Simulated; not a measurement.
# MnS (Browneite) in F-43m, not its usual structure: which magnetic order is lowest

Does MnS (Browneite) in F-43m, not its usual structure prefer parallel or opposed moments?

Calculated with an electronic-structure code; PBE with U = 4 eV on Mn d; plane-wave spin-polarised DFT, collinear, PAW, self-consistent single point; PAW set soft_1.

This is a report of a sequence of runs, with most program output left out.

### 1. Starting point

Symmetry: F-43m, No. 216, cubic system. Conventional cell: a = 5.600 Å, b = 5.600 Å, c = 5.600 Å, α = 90.00°, β = 90.00°, γ = 90.00°. Nearest to Mn lie 4 S at 2.42 Å. Nearest to S lie 4 Mn at 2.42 Å. Farther neighbours and most contacts between anions are not listed.

### 2. Order 1, typed as ferro +

The density is converged from the given moments; the state reached depends on that start.

All moments start parallel, the simplest order.

input.yaml reads:

```yaml
crystal:
  lattice:
    - [0.0, 2.8, 2.8]
    - [2.8, 0.0, 2.8]
    - [2.8, 2.8, 0.0]
  atoms:
    - { symbol: Mn, position: [0.0, 0.0, 0.0], spin: 4.5 }
    - { symbol: S, position: [0.25, 0.25, 0.25] }
magnetization:
  spin_polarized: true
kpoints:
  mp_grid: { grid: [8, 8, 8] }
hamiltonian:
  xc: pbe
  hubbard:
    sites: [{ species: Mn, l: d, u_eff: 4.0 }]
    projectors: ortho-atomic
  pseudopotentials: { kind: paw, paw: { folder: soft_1 } }
scf:
  occupations: { method: fermi_dirac, width: 0.05 }
checkpoint:
  write: ground.run
  compress: false
  write_wavefunctions: false
  write_every: 100000
```

On the command line:

```console
$ dft run input.yaml --threads 4 --pin off --max-ram 8192MiB --backend cpu --events-out ev --progress --plain --runs-dir out
```

Run time: 5.4 s. Hardware: 4 threads of Intel Xeon Platinum 8259CL at 2.50GHz (Skylake/Cascade Lake), shared host; peak memory 0.37 GiB; 8.6 s of CPU time.

Site moment by atom:

```csv
atom,site moment (μB)
Mn1,4.35
S2,0.05
```

The run ends ferromagnetic, with moments up to 4.35 μB.

### 3. Order 2, typed as antiferro q=(0,1/2,1/2) +−

Wavevectors q are in fractions of the reciprocal vectors of the first cell as typed.

Now an order with opposed moments, at the same cutoff and smearing.

The shells start from the occupation matrices of the lowest run so far, in the hope that the orders share one orbital state.

This order needs a doubled cell of 4 atoms.

input.yaml reads:

```yaml
crystal:
  lattice:
    - [0.0, 2.8, 2.8]
    - [5.6, 0.0, 5.6]
    - [5.6, 2.8, 2.8]
  atoms:
    - { symbol: Mn, position: [0.0, 0.0, 0.0], spin: 4.5 }
    - { symbol: Mn, position: [0.0, 0.5, 0.0], spin: -4.5 }
    - { symbol: S, position: [0.25, 0.0, 0.25] }
    - { symbol: S, position: [0.25, 0.5, 0.25] }
magnetization:
  spin_polarized: true
kpoints:
  mp_grid: { grid: [8, 4, 8] }
hamiltonian:
  xc: pbe
  hubbard:
    occupation_matrices:
      a0_more:
        matrix:
          - [0.9963, 0.0, 0.0, 0.0, 0.0]
          - [0.0, 0.9932, 0.0, 0.0, 0.0]
          - [0.0, 0.0, 0.9932, 0.0, 0.0]
          - [0.0, 0.0, 0.0, 0.9963, 0.0]
          - [0.0, 0.0, 0.0, 0.0, 0.9932]
      a0_less:
        matrix:
          - [0.0243, 0.0, 0.0, 0.0, 0.0]
          - [0.0, 0.0748, 0.0, 0.0, 0.0]
          - [0.0, 0.0, 0.0748, 0.0, 0.0]
          - [0.0, 0.0, 0.0, 0.0243, 0.0]
          - [0.0, 0.0, 0.0, 0.0, 0.0748]
    sites:
      - { site: 0, l: d, u_eff: 4.0, starting_ns: [{ spin: up, occupation_matrix: a0_more }, { spin: down, occupation_matrix: a0_less }] }
      - { site: 1, l: d, u_eff: 4.0, starting_ns: [{ spin: up, occupation_matrix: a0_less }, { spin: down, occupation_matrix: a0_more }] }
    projectors: ortho-atomic
  pseudopotentials: { kind: paw, paw: { folder: soft_1 } }
scf:
  occupations: { method: fermi_dirac, width: 0.05 }
  lower_state_search: "off"
checkpoint:
  write: ground.run
  compress: false
  write_wavefunctions: false
  write_every: 100000
```

Wall time 3.4 s (4 threads); peak memory 0.51 GiB; 12 s of CPU time.

Site moment by atom:

```csv
atom,site moment (μB)
Mn1,4.28
Mn2,-4.28
S3,0.00
S4,0.00
```

The run ends antiferromagnetic, with moments up to 4.28 μB, 52.3 meV an atom below the first run in free energy.

### 4. Run 3 (antiferro q=(0,0,1/2) +−)

A self-consistent run from these starting moments shows which magnetic state they lead to.

The shells start from the occupation matrices of the lowest run so far, in the hope that the orders share one orbital state.

The cell is doubled to 4 atoms to hold this order.

This run holds the same structure in another cell (b 7.920 → 3.960 Å, c 6.859 → 7.920 Å, α 30.0 → 60.0°, β 54.7 → 60.0°).

input.yaml reads:

```yaml
crystal:
  lattice:
    - [0.0, 2.8, 2.8]
    - [2.8, 0.0, 2.8]
    - [5.6, 5.6, 0.0]
  atoms:
    - { symbol: Mn, position: [0.0, 0.0, 0.0], spin: 4.5 }
    - { symbol: Mn, position: [0.0, 0.0, 0.5], spin: -4.5 }
    - { symbol: S, position: [0.25, 0.25, 0.125] }
    - { symbol: S, position: [0.25, 0.25, 0.625] }
magnetization:
  spin_polarized: true
kpoints:
  mp_grid: { grid: [8, 8, 4] }
hamiltonian:
  xc: pbe
  hubbard:
    occupation_matrices:
      a0_more:
        matrix:
          - [0.9958, 0.0, 0.0, -0.0001, 0.0]
          - [0.0, 0.991, 0.0, 0.0, 0.0]
          - [0.0, 0.0, 0.9895, 0.0, 0.0]
          - [-0.0001, 0.0, 0.0, 0.9959, 0.0]
          - [0.0, 0.0, 0.0, 0.0, 0.991]
      a0_less:
        matrix:
          - [0.0315, 0.0, 0.0, 0.0017, 0.0]
          - [0.0, 0.085, 0.0, 0.0, 0.0]
          - [0.0, 0.0, 0.0919, 0.0, 0.0]
          - [0.0017, 0.0, 0.0, 0.0296, 0.0]
          - [0.0, 0.0, 0.0, 0.0, 0.085]
    sites:
      - { site: 0, l: d, u_eff: 4.0, starting_ns: [{ spin: up, occupation_matrix: a0_more }, { spin: down, occupation_matrix: a0_less }] }
      - { site: 1, l: d, u_eff: 4.0, starting_ns: [{ spin: up, occupation_matrix: a0_less }, { spin: down, occupation_matrix: a0_more }] }
    projectors: ortho-atomic
  pseudopotentials: { kind: paw, paw: { folder: soft_1 } }
scf:
  occupations: { method: fermi_dirac, width: 0.05 }
  lower_state_search: "off"
checkpoint:
  write: ground.run
  compress: false
  write_wavefunctions: false
  write_every: 100000
```

It took 9.9 s on 4 threads; peak memory 0.78 GiB.

Site moment by atom:

```csv
atom,site moment (μB)
Mn1,4.30
Mn2,-4.30
S3,0.02
S4,-0.02
```

The run ends antiferromagnetic, with moments up to 4.30 μB, 40.2 meV an atom below the first run in free energy.

### 5. Run 4 (ferro +)

The same order again, its shells started from the orbital state of the lowest run.

Changes to input.yaml since step 4:

```diff
@@ -4,8 +4,6 @@
     - [2.8, 0.0, 2.8]
-    - [5.6, 5.6, 0.0]
+    - [2.8, 2.8, 0.0]
   atoms:
     - { symbol: Mn, position: [0.0, 0.0, 0.0], spin: 4.5 }
-    - { symbol: Mn, position: [0.0, 0.0, 0.5], spin: -4.5 }
-    - { symbol: S, position: [0.25, 0.25, 0.125] }
-    - { symbol: S, position: [0.25, 0.25, 0.625] }
+    - { symbol: S, position: [0.25, 0.25, 0.25] }
 magnetization:
@@ -13,3 +11,3 @@
 kpoints:
-  mp_grid: { grid: [8, 8, 4] }
+  mp_grid: { grid: [8, 8, 8] }
 hamiltonian:
@@ -34,3 +32,2 @@
       - { site: 0, l: d, u_eff: 4.0, starting_ns: [{ spin: up, occupation_matrix: a0_more }, { spin: down, occupation_matrix: a0_less }] }
-      - { site: 1, l: d, u_eff: 4.0, starting_ns: [{ spin: up, occupation_matrix: a0_less }, { spin: down, occupation_matrix: a0_more }] }
     projectors: ortho-atomic
```

Elapsed: 3.6 s, on 4 threads; peak memory 0.48 GiB.

The run ends ferromagnetic, with moments up to 4.35 μB.

It ends on the same state as the earlier run of this order.

### 6. Ranking

Lowest of the starts tried; no proof of the ground state. Ranking, by row:

```csv
typed order,final state,order kept,energy over the lowest (meV an atom),energy (meV a magnetic atom),largest moment (μB),net moment (μB a cell),atoms
"antiferro q=(0,1/2,1/2) +-",antiferromagnetic,yes,0,0,4.279,0,4
"antiferro q=(0,0,1/2) +-",antiferromagnetic,yes,12.02,24.05,4.296,0,4
ferro +,ferromagnetic,yes,52.26,104.5,4.351,5,2
```

### 7. Against a Heisenberg model

Couplings from a run on the lowest state (constrained moments), for some of the shells:

```csv
pair,distance (Å),mean J (meV),range within the shell (meV)
Mn–Mn,3.96,-5.97,0.12
Mn–Mn,5.60,-0.0934,0.049
Mn–Mn,6.86,0.0262,0
Mn–Mn,7.92,0.00798,0.019
Mn–Mn,8.85,-9.4e-4,0
Mn–Mn,9.70,4.2e-4,0
Mn–Mn,10.48,-3.7e-4,0
```

With E = −Σ J e·e over ordered pairs, summed pair by pair out to 11.20 Å, the orders cost (meV a magnetic atom):

```csv
typed order,self-consistent,from the couplings
"antiferro q=(0,1/2,1/2) +-",0.0,0.0
"antiferro q=(0,0,1/2) +-",24.0,22.0
ferro +,104.5,94.2
```

### 8. Outcome

```
lowest state found                : antiferromagnetic (typed antiferro q=(0,1/2,1/2) +−)
largest site moment in that state : 4.28 μB
net moment a cell in that state   : 0 μB
next state                        : antiferromagnetic, 24.0 meV a magnetic atom higher
```

In words: Of the runs that finished, the antiferromagnetic state from the start «antiferro q=(0,1/2,1/2) +−» lies lowest, with moments up to 4.28 μB, 24 meV a magnetic atom below the next, another antiferromagnetic state. The moments on Mn change by no more than 2 % between the orders, so they keep their size. A coupling run on the lowest state with moments reads a negative rotation (-2.9 meV a cell at q = (-0.50, 0.40, -0.10) of its cell, a point of a coarse mesh), so another order, collinear or not, may lie lower; for orders in the ranking the self-consistent energies outweigh this reading. The couplings rank the orders as the self-consistent runs do; the largest miss is 10.3 meV, on an order at 105 meV.

Caveats: Only the starts of this study were tried, which is no proof of the ground state: further patterns and wavevectors are not in the ranking. The cell is a database entry; whether it is the phase that this substance takes at low temperature was not checked, so the results belong to this structure alone. The program's own search for lower states was off in the run that this rests on. The orders may have ended in unlike orbital states under U, so the ranking may not be one of magnetic orders alone and the state may not be the lowest.

[Logs and program files are shortened in this print: banners, set-up blocks, solver, clock and traceback lines can be left out without a mark of their own.]

[Logs are printed without paths, hosts, clocks, repeated set-up lines and the standing remarks that a program may print on its own settings, such as how far it seeks lower states.]

[Hosts, paths, dates, database ids (printed as entryN), source tags and the programs' standing remarks are cut or masked in the printed files.]

[Where a cell is said to come from a database of computed structures, the database is the Materials Project.]
